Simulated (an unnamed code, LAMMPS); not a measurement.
**Glassy 72SiO2-16K2O-12SrO (mol %) (92 atoms): cheaper and dearer calculations compared**

Aim: see how far forces, energy, pressure and gap of glassy 72SiO2-16K2O-12SrO (mol %) (92 atoms) move when the settings change, and what each change costs. A setting counts as converged where the r.m.s. difference of forces stays under 1 % of the r.m.s. force.

Program: the unnamed code. Level of theory: Kohn-Sham DFT, PBE, PAW (set soft_2), plane waves. Results are calculated unless marked as measured.

### 1. Starting point

The cell holds 92 atoms: 23 Si, 10 K, 4 Sr and 55 O. Cell: a = 11.353 Å, b = 11.353 Å, c = 11.353 Å, α = 90.0°, β = 90.0°, γ = 90.0°. 92 atoms (23 Si, 10 K, 4 Sr, 55 O) placed at random at 2.62 g/cm³, melted at 4000 K for 10 ps at fixed volume with the Morse and Coulomb pair potential with partial charges (Pedone, Malavasi, Menziani, Cormack and Segre, J. Phys. Chem. B 110, 11780 (2006)). Quenched from 1500 K to 300 K at 50 K/ps and fixed volume, held 10 ps at zero pressure, then minimised at fixed cell.

What the set-up can't give: The quench rate of 50 K/ps is orders of magnitude faster than experiment, which tends to freeze in extra defects. The network of bonds at the start is that of the classical potential that made the cell, and needn't be the one that DFT or experiment would give. Sampling is at Γ alone, for a cell whose shortest periodic width is 11 Å.

### 2. How the cell was made

A classical potential supplies the starting structure, since it reaches far longer times than DFT.

This step: classical MD, Morse and Coulomb pair potential with partial charges (Pedone, Malavasi, Menziani, Cormack and Segre, J. Phys. Chem. B 110, 11780 (2006)) (LAMMPS 22 Jul 2025 - Update 4).

in.lmp

```
# melt-quench of Si23K10Sr4O55
units metal
atom_style charge
boundary p p p
region box block 0 11.2919 0 11.2919 0 11.2919
create_box 4 box
mass 1 28.0850   # Si
mass 2 39.0983   # K
mass 3 87.6200   # Sr
mass 4 15.9990   # O
create_atoms 1 random 23 146215 NULL overlap 1.5 maxtry 2000
create_atoms 2 random 10 146222 NULL overlap 1.5 maxtry 2000
create_atoms 3 random 4 146229 NULL overlap 1.5 maxtry 2000
create_atoms 4 random 55 146236 NULL overlap 1.5 maxtry 2000
pair_style hybrid/overlay pedone 5.5 coul/long 8.0
pair_coeff * * coul/long
pair_coeff 1 4 pedone 0.340554 2.006700 2.100000 1   # Si-O
pair_coeff 2 4 pedone 0.011612 2.062605 3.305308 5   # K-O
pair_coeff 3 4 pedone 0.019623 1.886000 3.328330 3   # Sr-O
pair_coeff 4 4 pedone 0.042395 1.379316 3.618701 22   # O-O
set type 1 charge 2.4
set type 2 charge 0.6
set type 3 charge 1.2
set type 4 charge -1.2
kspace_style pppm 1.0e-4
neigh_modify delay 0 every 1 check yes
thermo_style custom step time temp pe press density
thermo_modify norm yes
timestep 0.002
thermo 100
min_style cg
minimize 1e-4 1e-4 200 2000
reset_timestep 0
velocity all create 4000 146216 mom yes dist gaussian
# [... 26 lines left out ...]
thermo 1666
fix md all npt temp 300 300 0.2 iso 0 0 2
run 5000 post no
unfix md
thermo 100
min_style cg
minimize 0 1e-3 2000 20000
write_dump all custom glass.dump id type xs ys zs modify sort id
```

Launch:

```sh
$ lmp -in in.lmp -log none -nocite
```

Numbers of over 12 decimals in the logs are rounded to 6 here.

Log:

```text
LAMMPS (22 Jul 2025 - Update 4)
Created orthogonal box = (0 0 0) to (11.2919 11.2919 11.2919)
Created 23 atoms
Created 10 atoms
Created 4 atoms
Created 55 atoms
PPPM initialization ...
  G vector (1/distance) = 0.37918026
  grid = 12 12 12
  estimated relative force accuracy = 6.1254317e-05
   Step          Time           Temp          PotEng         Press         Density
         0   0              0             -1.9498186      691998.32      2.6149841
        80   0.16           0             -14.271224      7917.0623      2.6149841
Minimization stats:
  Stopping criterion = energy tolerance
  Energy initial, next-to-last, final =
     -1.94981860953935  -14.2701730141069  -14.2712243089205
  Force two-norm initial, final = 310.65538 2.5988865
  Iterations, force evaluations = 80 98
   Step          Time           Temp          PotEng         Press         Density
         0   0              4000          -14.271224      42821.774      2.6149841
       500   1              2065.6747     -14.133363      41077.71       2.6149841
      1000   2              2165.6713     -14.09959       24215.707      2.6149841
   Step          Time           Temp          PotEng         Press         Density
[... 7 lines left out ...]
[... 1 line left out ...]
   Step          Time           Temp          PotEng         Press         Density
[... 5 lines left out ...]
   Step          Time           Temp          PotEng         Press         Density
[... 6 lines left out ...]
== T1500: mean square displacement over the hold 4.38 A^2
   Step          Time           Temp          PotEng         Press         Density
[... 12 lines left out ...]
   Step          Time           Temp          PotEng         Press         Density
[... 3 lines left out ...]
     31654   63.308         267.55082     -14.41703       3813.733       2.6388805
     33000   66             270.28005     -14.415855      1383.7132      2.5726575
   Step          Time           Temp          PotEng         Press         Density
     33000   66             270.28005     -14.415854      1384.0249      2.5726575
     33013   66.026         270.28005     -14.44992      -1945.2243      2.5726575
Minimization stats:
  Stopping criterion = linesearch alpha is zero
  Energy initial, next-to-last, final =
     -14.4158543553221  -14.4499199538545  -14.4499199538545
  Force two-norm initial, final = 11.054219 0.84941243
  Iterations, force evaluations = 13 61
```

### 3. Plane-wave single point

The first run fixes the reference, at a cutoff of 420 eV.

input.yaml

```yaml
crystal:
  lattice:
    - [11.35349, 0.0, 0.0]
    - [0.0, 11.35349, 0.0]
    - [0.0, 0.0, 11.35349]
  atoms:
    - { symbol: Si, position: [0.24102, 0.1601, 0.63625] }
    - { symbol: Si, position: [0.89245, 0.52708, 0.56957] }
    - { symbol: Si, position: [0.98353, 0.26618, 0.61542] }
    - { symbol: Si, position: [0.68196, 0.42267, 0.41039] }
    - { symbol: Si, position: [0.00453, 0.38194, 0.18905] }
    - { symbol: Si, position: [0.61683, 0.45861, 0.93575] }
    - { symbol: Si, position: [0.43547, 0.64744, 0.84724] }
    - { symbol: Si, position: [0.19354, 0.3485, 0.98806] }
    - { symbol: Si, position: [0.17614, 0.61071, 0.91811] }
    - { symbol: Si, position: [0.09233, 0.53138, 0.39009] }
    - { symbol: Si, position: [0.43344, 0.05267, 0.17753] }
    - { symbol: Si, position: [0.75757, 0.16376, 0.48942] }
    - { symbol: Si, position: [0.41647, 0.7908, 0.23538] }
    - { symbol: Si, position: [0.96881, 0.26441, 0.88666] }
    - { symbol: Si, position: [0.63119, 0.82657, 0.89195] }
    - { symbol: Si, position: [0.77312, 0.52139, 0.16681] }
    - { symbol: Si, position: [0.01824, 0.89752, 0.06872] }
    - { symbol: Si, position: [0.88911, 0.13769, 0.10767] }
    - { symbol: Si, position: [0.78478, 0.75758, 0.67204] }
    - { symbol: Si, position: [0.15885, 0.70279, 0.17661] }
    - { symbol: Si, position: [0.69365, 0.03098, 0.25854] }
    - { symbol: Si, position: [0.67395, 0.76795, 0.16214] }
    - { symbol: Si, position: [0.4575, 0.27769, 0.05498] }
    - { symbol: K, position: [0.22925, 0.4612, 0.67514] }
    - { symbol: K, position: [0.51948, 0.14325, 0.79697] }
    - { symbol: K, position: [0.51122, 0.97451, 0.5266] }
    - { symbol: K, position: [0.86428, 0.80128, 0.40188] }
    - { symbol: K, position: [0.27441, 0.06745, 0.91377] }
    - { symbol: K, position: [0.22403, 0.26727, 0.35589] }
    - { symbol: K, position: [0.51148, 0.37908, 0.67082] }
    - { symbol: K, position: [0.38796, 0.50843, 0.28471] }
    - { symbol: K, position: [0.46547, 0.24603, 0.38979] }
    - { symbol: K, position: [0.21884, 0.97152, 0.39596] }
    - { symbol: Sr, position: [0.49589, 0.66559, 0.52256] }
    - { symbol: Sr, position: [0.87917, 0.6051, 0.90083] }
    - { symbol: Sr, position: [0.80733, 0.04812, 0.77364] }
    - { symbol: Sr, position: [0.08573, 0.86242, 0.75517] }
    - { symbol: O, position: [0.09295, 0.82752, 0.17391] }
    - { symbol: O, position: [0.91698, 0.81499, 0.02336] }
    - { symbol: O, position: [0.32341, 0.13654, 0.52702] }
    - { symbol: O, position: [0.70181, 0.49782, 0.04641] }
    - { symbol: O, position: [0.68766, 0.76716, 0.57464] }
    - { symbol: O, position: [0.55356, 0.33223, 0.96368] }
    - { symbol: O, position: [0.89231, 0.17136, 0.96759] }
    - { symbol: O, position: [0.63958, 0.96123, 0.87216] }
    - { symbol: O, position: [0.10668, 0.25361, 0.92715] }
    - { symbol: O, position: [0.95446, 0.22426, 0.75057] }
    - { symbol: O, position: [0.55595, 0.46503, 0.44376] }
    - { symbol: O, position: [0.69987, 0.28211, 0.43354] }
    - { symbol: O, position: [0.3239, 0.3064, 0.01057] }
    - { symbol: O, position: [0.11866, 0.23677, 0.59218] }
    - { symbol: O, position: [0.55519, 0.05949, 0.25912] }
    - { symbol: O, position: [0.76171, 0.66172, 0.19235] }
    - { symbol: O, position: [0.68736, 0.12536, 0.60136] }
    - { symbol: O, position: [0.50717, 0.7696, 0.85235] }
    - { symbol: O, position: [0.87808, 0.86251, 0.66612] }
    - { symbol: O, position: [0.30493, 0.66564, 0.89881] }
    - { symbol: O, position: [0.65461, 0.78891, 0.02609] }
    - { symbol: O, position: [0.72796, 0.76131, 0.80419] }
    - { symbol: O, position: [0.77901, 0.48647, 0.4955] }
    - { symbol: O, position: [0.08709, 0.65276, 0.82338] }
    - { symbol: O, position: [0.8559, 0.6313, 0.656] }
    - { symbol: O, position: [0.42079, 0.91208, 0.16048] }
    - { symbol: O, position: [0.19498, 0.46885, 0.91496] }
    - { symbol: O, position: [0.13707, 0.64311, 0.05112] }
    - { symbol: O, position: [0.93662, 0.39293, 0.91093] }
    - { symbol: O, position: [0.19152, 0.03898, 0.68503] }
    - { symbol: O, position: [0.40888, 0.8139, 0.37241] }
    - { symbol: O, position: [0.72187, 0.45397, 0.27825] }
    - { symbol: O, position: [0.10282, 0.92833, 0.96455] }
    - { symbol: O, position: [0.54238, 0.72684, 0.21201] }
    - { symbol: O, position: [0.76244, 0.10741, 0.16162] }
    - { symbol: O, position: [0.89172, 0.19815, 0.53012] }
    - { symbol: O, position: [0.68368, 0.46137, 0.81732] }
    - { symbol: O, position: [0.90849, 0.4803, 0.15479] }
    - { symbol: O, position: [0.47567, 0.33066, 0.17847] }
    - { symbol: O, position: [0.12529, 0.37803, 0.11383] }
    - { symbol: O, position: [0.74974, 0.06455, 0.38552] }
    [... 8 atom lines left out ...]
    - { symbol: O, position: [0.03979, 0.41212, 0.32394] }
    - { symbol: O, position: [0.94424, 0.25353, 0.17099] }
    - { symbol: O, position: [0.11185, 0.62371, 0.28283] }
    - { symbol: O, position: [0.95575, 0.4059, 0.6127] }
    - { symbol: O, position: [0.7057, 0.8907, 0.2298] }
    - { symbol: O, position: [0.96447, 0.01996, 0.12449] }
kpoints:
  mp_grid: { grid: [1, 1, 1] }
hamiltonian:
  xc: pbe
scf:
  occupations: { method: fixed }
output:
  forces: true
  stress: true
  populations: true
  dos:
    method: { smearing: { sigma: 0.1 } }
    de: 0.1
    projected: { site_lists: { K: [K], O: [O], Si: [Si], Sr: [Sr] } }
  eigenvalues: true
  bader: true
  write_density: true
  write_potential: true
  volumetric_format: npy
```

Launch:

```sh
$ dft run input.yaml --threads 4 --pin off --max-ram 8192MiB --backend cpu --events-out ev --progress --plain --runs-dir out
```

Log:

```text
Engine: dft, aarch64-unknown-linux-gnu
Pseudopotentials: kind: paw
Pseudopotential: Si, paw, valence charge 4, recommended cutoff 420 eV (normal), Si.paw
Pseudopotential: K, paw, valence charge 9, recommended cutoff 420 eV (normal), K.paw
Pseudopotential: Sr, paw, valence charge 10, recommended cutoff 420 eV (normal), Sr.paw
Pseudopotential: O, paw, valence charge 6, recommended cutoff 420 eV (normal), O.paw
[... 5 lines on functional and potentials left out ...]
Crystal: 92 atoms, lattice volume = 1463.485 Å³
Basis set: ecut = 420 eV, 28425 PW (Γ), exchange–correlation on 160×160×160 points (8 copies of the dense FFT grid, shifted against one another)
Bands: 368, of which v1, the nominal top of the filled ones, is band 276 counted from 1 (275 counted from 0)
Symmetry: 1 space group operations
Space group: P1 (ITA 1), of the structure as read, at distance tolerance 1.1e-4 Å
k-points: 1
[... 9 lines on functional and potentials left out ...]
Initial density: superposition of atomic densities (neutral atoms: chi_scale 0, normalization atom), corrected by the library's trained network
Initial wavefunctions: pseudopotential atomic-orbital guess
Functional: x = pbe(κ = 0.804, μ = 0.219515), c = pbe(β = 0.066725)
SCF iter   1: F=—  HF=-75487.599808 eV  |F-HF|=—  |Δ(HF+E_count)|=         —  Δρ=1.98e-3  dr2=8.50e-2  ethr=1.77e-3  ⟨swp⟩=5.0  Hψ=1437  notcnv=0  defer=89
preconditioner: auto → Resta (q_TF=auto, 2.319 Å⁻¹)  ε∞=3.0  [insulator: Δε(μ)=2.429 eV  Ē_g=15.724 eV  n_scr=304 (ndim 8)  ℏωp=22.2 eV  f_vac=0.173  ε∞_Penn≈3.0]
SCF iter   2: F=—  HF=-75487.596026 eV  |F-HF|=—  |Δ(HF+E_count)|=   3.78e-3  Δρ=1.10e-3  dr2=2.04e-2  ethr=1.54e-5  ⟨swp⟩=3.0  Hψ=641  notcnv=0  defer=90
SCF iter   3: F=—  HF=-75487.598472 eV  |F-HF|=—  |Δ(HF+E_count)|=   2.45e-3  Δρ=5.10e-4  dr2=6.63e-3  ethr=3.69e-6  ⟨swp⟩=3.0  Hψ=502  notcnv=0  defer=90
SCF iter   4: F=—  HF=-75487.598529 eV  |F-HF|=—  |Δ(HF+E_count)|=   5.66e-5  Δρ=1.72e-4  dr2=5.95e-4  ethr=1.20e-6  ⟨swp⟩=3.0  Hψ=501  notcnv=0  defer=90
SCF iter   5: F=—  HF=-75487.598699 eV  |F-HF|=—  |Δ(HF+E_count)|=   1.71e-4  Δρ=1.06e-4  dr2=1.52e-4  ethr=1.08e-7  ⟨swp⟩=2.0  Hψ=507  notcnv=0  defer=90
SCF iter   6: F=—  HF=-75487.598709 eV  |F-HF|=—  |Δ(HF+E_count)|=   9.88e-6  Δρ=3.10e-5  dr2=1.57e-5  ethr=2.76e-8  ⟨swp⟩=2.0  Hψ=513  notcnv=0  defer=90
SCF iter   7: F=—  HF=-75487.595628 eV  |F-HF|=—  |Δ(HF+E_count)|=   3.08e-3  Δρ=1.63e-5  dr2=3.62e-6  ethr=2.84e-9  ⟨swp⟩=2.0  Hψ=643  notcnv=0  defer=89
SCF iter   8: F=—  HF=-75487.595629 eV  |F-HF|=—  |Δ(HF+E_count)|=   1.45e-6  Δρ=6.26e-6  dr2=6.27e-7  ethr=6.56e-10  ⟨swp⟩=2.0  Hψ=498  notcnv=0  defer=89
SCF iter   9: F=-75487.595630 eV  HF=-75487.595629 eV  |F-HF|=4.95e-8  |Δ(HF+E_count)|=   3.96e-7  Δρ=1.85e-6  dr2=6.73e-8  ethr=1.81e-11  ⟨swp⟩=24.0  Hψ=3943  notcnv=0
SCF 1 converged in 9 iterations: F = -75487.595630 eV  dr2 = 6.73e-8
  greatest PAW one-centre occupation: 0.988 electrons in one spin orbital (limit 2), on the K atom at site 31 (counted from 0), in its partial waves of l = 0
SCF converged after 9 iterations
Free energy (F): -75487.595630 eV
Harris-Foulkes:  -75487.595629 eV  (|F-HF|=4.95e-8)
Internal energy: -75487.595630 eV  (E = F + TS)
E sigma→0 (E₀):  -75487.595630 eV
Fermi energy:    4.718959 eV
--- Per-component energies (eV) ---
  E_band       = -3157.997975
  E_kinetic    = 14403.113389
  E_local      = -39278.253008  (includes V_loc(G=0)·N_el)
  E_nonlocal   = 4142.205655
  E_hartree    = 14372.879748
  E_xc         = -7437.548808
  E_vxc        = -8636.416384  (∫ρ·V_xc dr)
  E_paw        = -39139.158636  (= ΣΔE_a)
  E_vpaw       = -2534.533078  (= ΣTr[D̂ρ^β])
  E_aug_tail   = 0.141290  (compensation charges beyond the density's cutoff)
  E_ewald      = -22550.975259
  E_smearing   = -0.000000  (= −TS)
  E_closure    = 0.000000  (closes the sum)
  Σ components = -75487.595630   (vs F -75487.595630, Δ=0.00e0)
--- Forces (eV/Å), atoms counted from 1 ---
  atom   1  Si    -0.10822178    -0.12654236     0.64254848
  atom   2  Si     0.06931085    -1.36378596    -1.67981762
  atom   3  Si    -0.17150776     0.15547148     0.53731465
  atom   4  Si     2.08560212     0.09383011     0.26449690
  atom   5  Si    -0.09242167    -0.52800685    -0.82203139
  atom   6  Si    -0.78375420     0.75734603    -0.17138249
  atom   7  Si     0.89753766    -1.13096534     0.65117827
  atom   8  Si    -1.77175380     0.59664110     0.54144835
  atom   9  Si     1.05103761    -0.31799291     1.20254656
  atom  10  Si    -0.34945832    -0.44764762    -1.12850766
  atom  11  Si     0.46855493    -0.19763101     0.26312197
  atom  12  Si     0.24858486     1.22131465     0.04736170
  atom  13  Si     0.16940450     1.43669377     0.09908731
  atom  14  Si     0.73312779     1.42584077     1.30830555
[...]
atom  91  O      0.93376817    -0.33937971     0.82553338
  atom  92  O      0.43441618     0.52097585     1.39392964
  max |Σ_I F_I| component: 1.03e-4 eV/Å
--- Stress (GPa, compression-positive) ---
        4.806530      -0.128782      -0.382122
       -0.128780       4.356021      -0.312789
       -0.382122      -0.312791       5.122480
  P = ⅓ Tr σ = 4.7617 GPa (47.617 kbar)
--- Band table (eV) ---
  k-point 0: bands = ["-30.1998", "-30.1290", "-29.5719", "-29.2107", [... 352 levels ...], "12.4058", "12.4451", "12.4520", "12.5303", "12.5960", "12.6052", "12.6299", "12.6768", "12.7304", "12.7629", "12.7934", "12.8085"]
--- Löwdin populations: 92 sites ---
  site symbol       q [e]
     0     Si      2.4403
     1     Si      2.2254
     2     Si      2.2394
[...]
91      O      6.8183
  spilling = 0.012176 (of n_electrons = 552.000000)
--- Bader charges: 92 sites ---
  site symbol  charge [e]  shift [e]
     0     Si      3.2524     0.0111
     1     Si      3.3026     0.0102
     2     Si      3.2976     0.0098
[...]
91      O     -1.6796     0.0049
  estimated error of the sums over rays = 6.0e-4 e
```

The job ended after 3.9 min (4 threads of Arm Neoverse V1, shared host; peak memory 1.8 GiB; 16 min of CPU time).

Read from the output:

* free energy: -75487.5956 eV
* free energy per atom: -820.5173 eV/atom
* SCF cycles: 9
* pressure: 4.762 GPa
* r.m.s. force component: 0.9156 eV/Å
* longest force: 3.152 eV/Å
* Fermi energy: 4.719 eV
* gap (highest filled to lowest empty level): 2.19 eV
* spilling of the projection: 0.01218

The r.m.s. force component of 0.92 eV/Å and the pressure of 4.8 GPa set the scale for the differences below.

### 4. Functional PBEsol

PBEsol restores the gradient expansion of exchange for slowly varying densities and usually gives shorter bonds in solids than PBE.

This step: Kohn-Sham DFT, PBEsol, PAW (set soft_2), plane waves (unnamed code).

input.yaml, the sections that differ from step 3:

```yaml
hamiltonian:
  xc: pbesol
output:
  forces: true
  stress: true
  populations: intrinsic
  dos:
    method: { smearing: { sigma: 0.15 } }
    de: 0.1
    projected: { site_lists: { K: [K], O: [O], Si: [Si], Sr: [Sr] } }
  eigenvalues: true
# crystal, kpoints, scf: as in step 3
```

Log:

```text
[...]
Crystal: 92 atoms, lattice volume = 1463.485 Å³
Basis set: ecut = 420 eV, 28425 PW (Γ), exchange–correlation on 160×160×160 points (8 copies of the dense FFT grid, shifted against one another)
Bands: 368, of which v1, the nominal top of the filled ones, is band 276 counted from 1 (275 counted from 0)
Symmetry: 1 space group operations
[...]
k-points: 1
[...]
SCF iter   1: F=—  HF=-74371.852984 eV  |F-HF|=—  |Δ(HF+E_count)|=         —  Δρ=1.06e-2  dr2=1.30e0  ethr=1.77e-3  ⟨swp⟩=5.0  Hψ=1448  notcnv=0  defer=89
[...]
SCF iter   9: F=—  HF=-74371.500924 eV  |F-HF|=—  |Δ(HF+E_count)|=   2.73e-6  Δρ=6.09e-6  dr2=5.28e-7  ethr=3.48e-10  ⟨swp⟩=2.0  Hψ=533  notcnv=0  defer=90
SCF iter  10: F=-74371.500924 eV  HF=-74371.500924 eV  |F-HF|=9.50e-8  |Δ(HF+E_count)|=   4.87e-7  Δρ=1.47e-6  dr2=4.88e-8  ethr=1.81e-11  ⟨swp⟩=18.0  Hψ=2745  notcnv=0
SCF 1 converged in 10 iterations: F = -74371.500924 eV  dr2 = 4.88e-8
[...]
SCF converged after 10 iterations
Free energy (F): -74371.500924 eV
[...]
Internal energy: -74371.500924 eV  (E = F + TS)
E sigma→0 (E₀):  -74371.500924 eV
Fermi energy:    4.592777 eV
[...]
Σ components = -74371.500924   (vs F -74371.500924, Δ=0.00e0)
--- Forces (eV/Å), atoms counted from 1 ---
  atom   1  Si    -0.15068861    -0.12081771     0.65119622
  atom   2  Si     0.08060356    -1.36540255    -1.71224440
  atom   3  Si    -0.18672165     0.16362781     0.55501050
  atom   4  Si     2.08707691     0.08334472     0.26318716
[...]
atom  92  O      0.37903783     0.50970813     1.26864963
  max |Σ_I F_I| component: 1.01e-4 eV/Å
--- Stress (GPa, compression-positive) ---
        2.438007      -0.179494      -0.381971
       -0.179493       1.924544      -0.272467
       -0.381971      -0.272468       2.755297
  P = ⅓ Tr σ = 2.3726 GPa (23.726 kbar)
--- Band table (eV) ---
[...]
--- intrinsic populations: 92 sites ---
  site symbol       q [e]
     0     Si      2.4878
     1     Si      2.2694
     2     Si      2.2835
[...]
91      O      6.9046
  spilling = 0.000000 (of n_electrons = 552.000000)
```

Wall time 26 s (4 threads); peak memory 1.8 GiB.

Forces differ from the reference by 59 meV/Å r.m.s., 6.5 % of their size; the pressure by -2.4 GPa and the gap by +0.049 eV.

(Part 1 of 4 ends here.)

[Logs are printed without paths, hosts, clocks, repeated set-up lines and the standing remarks that a program may print on its own settings, such as how far it seeks lower states.]

[Hosts, paths, dates, database ids (printed as entryN), source tags and the programs' standing remarks are cut or masked in the printed files.]
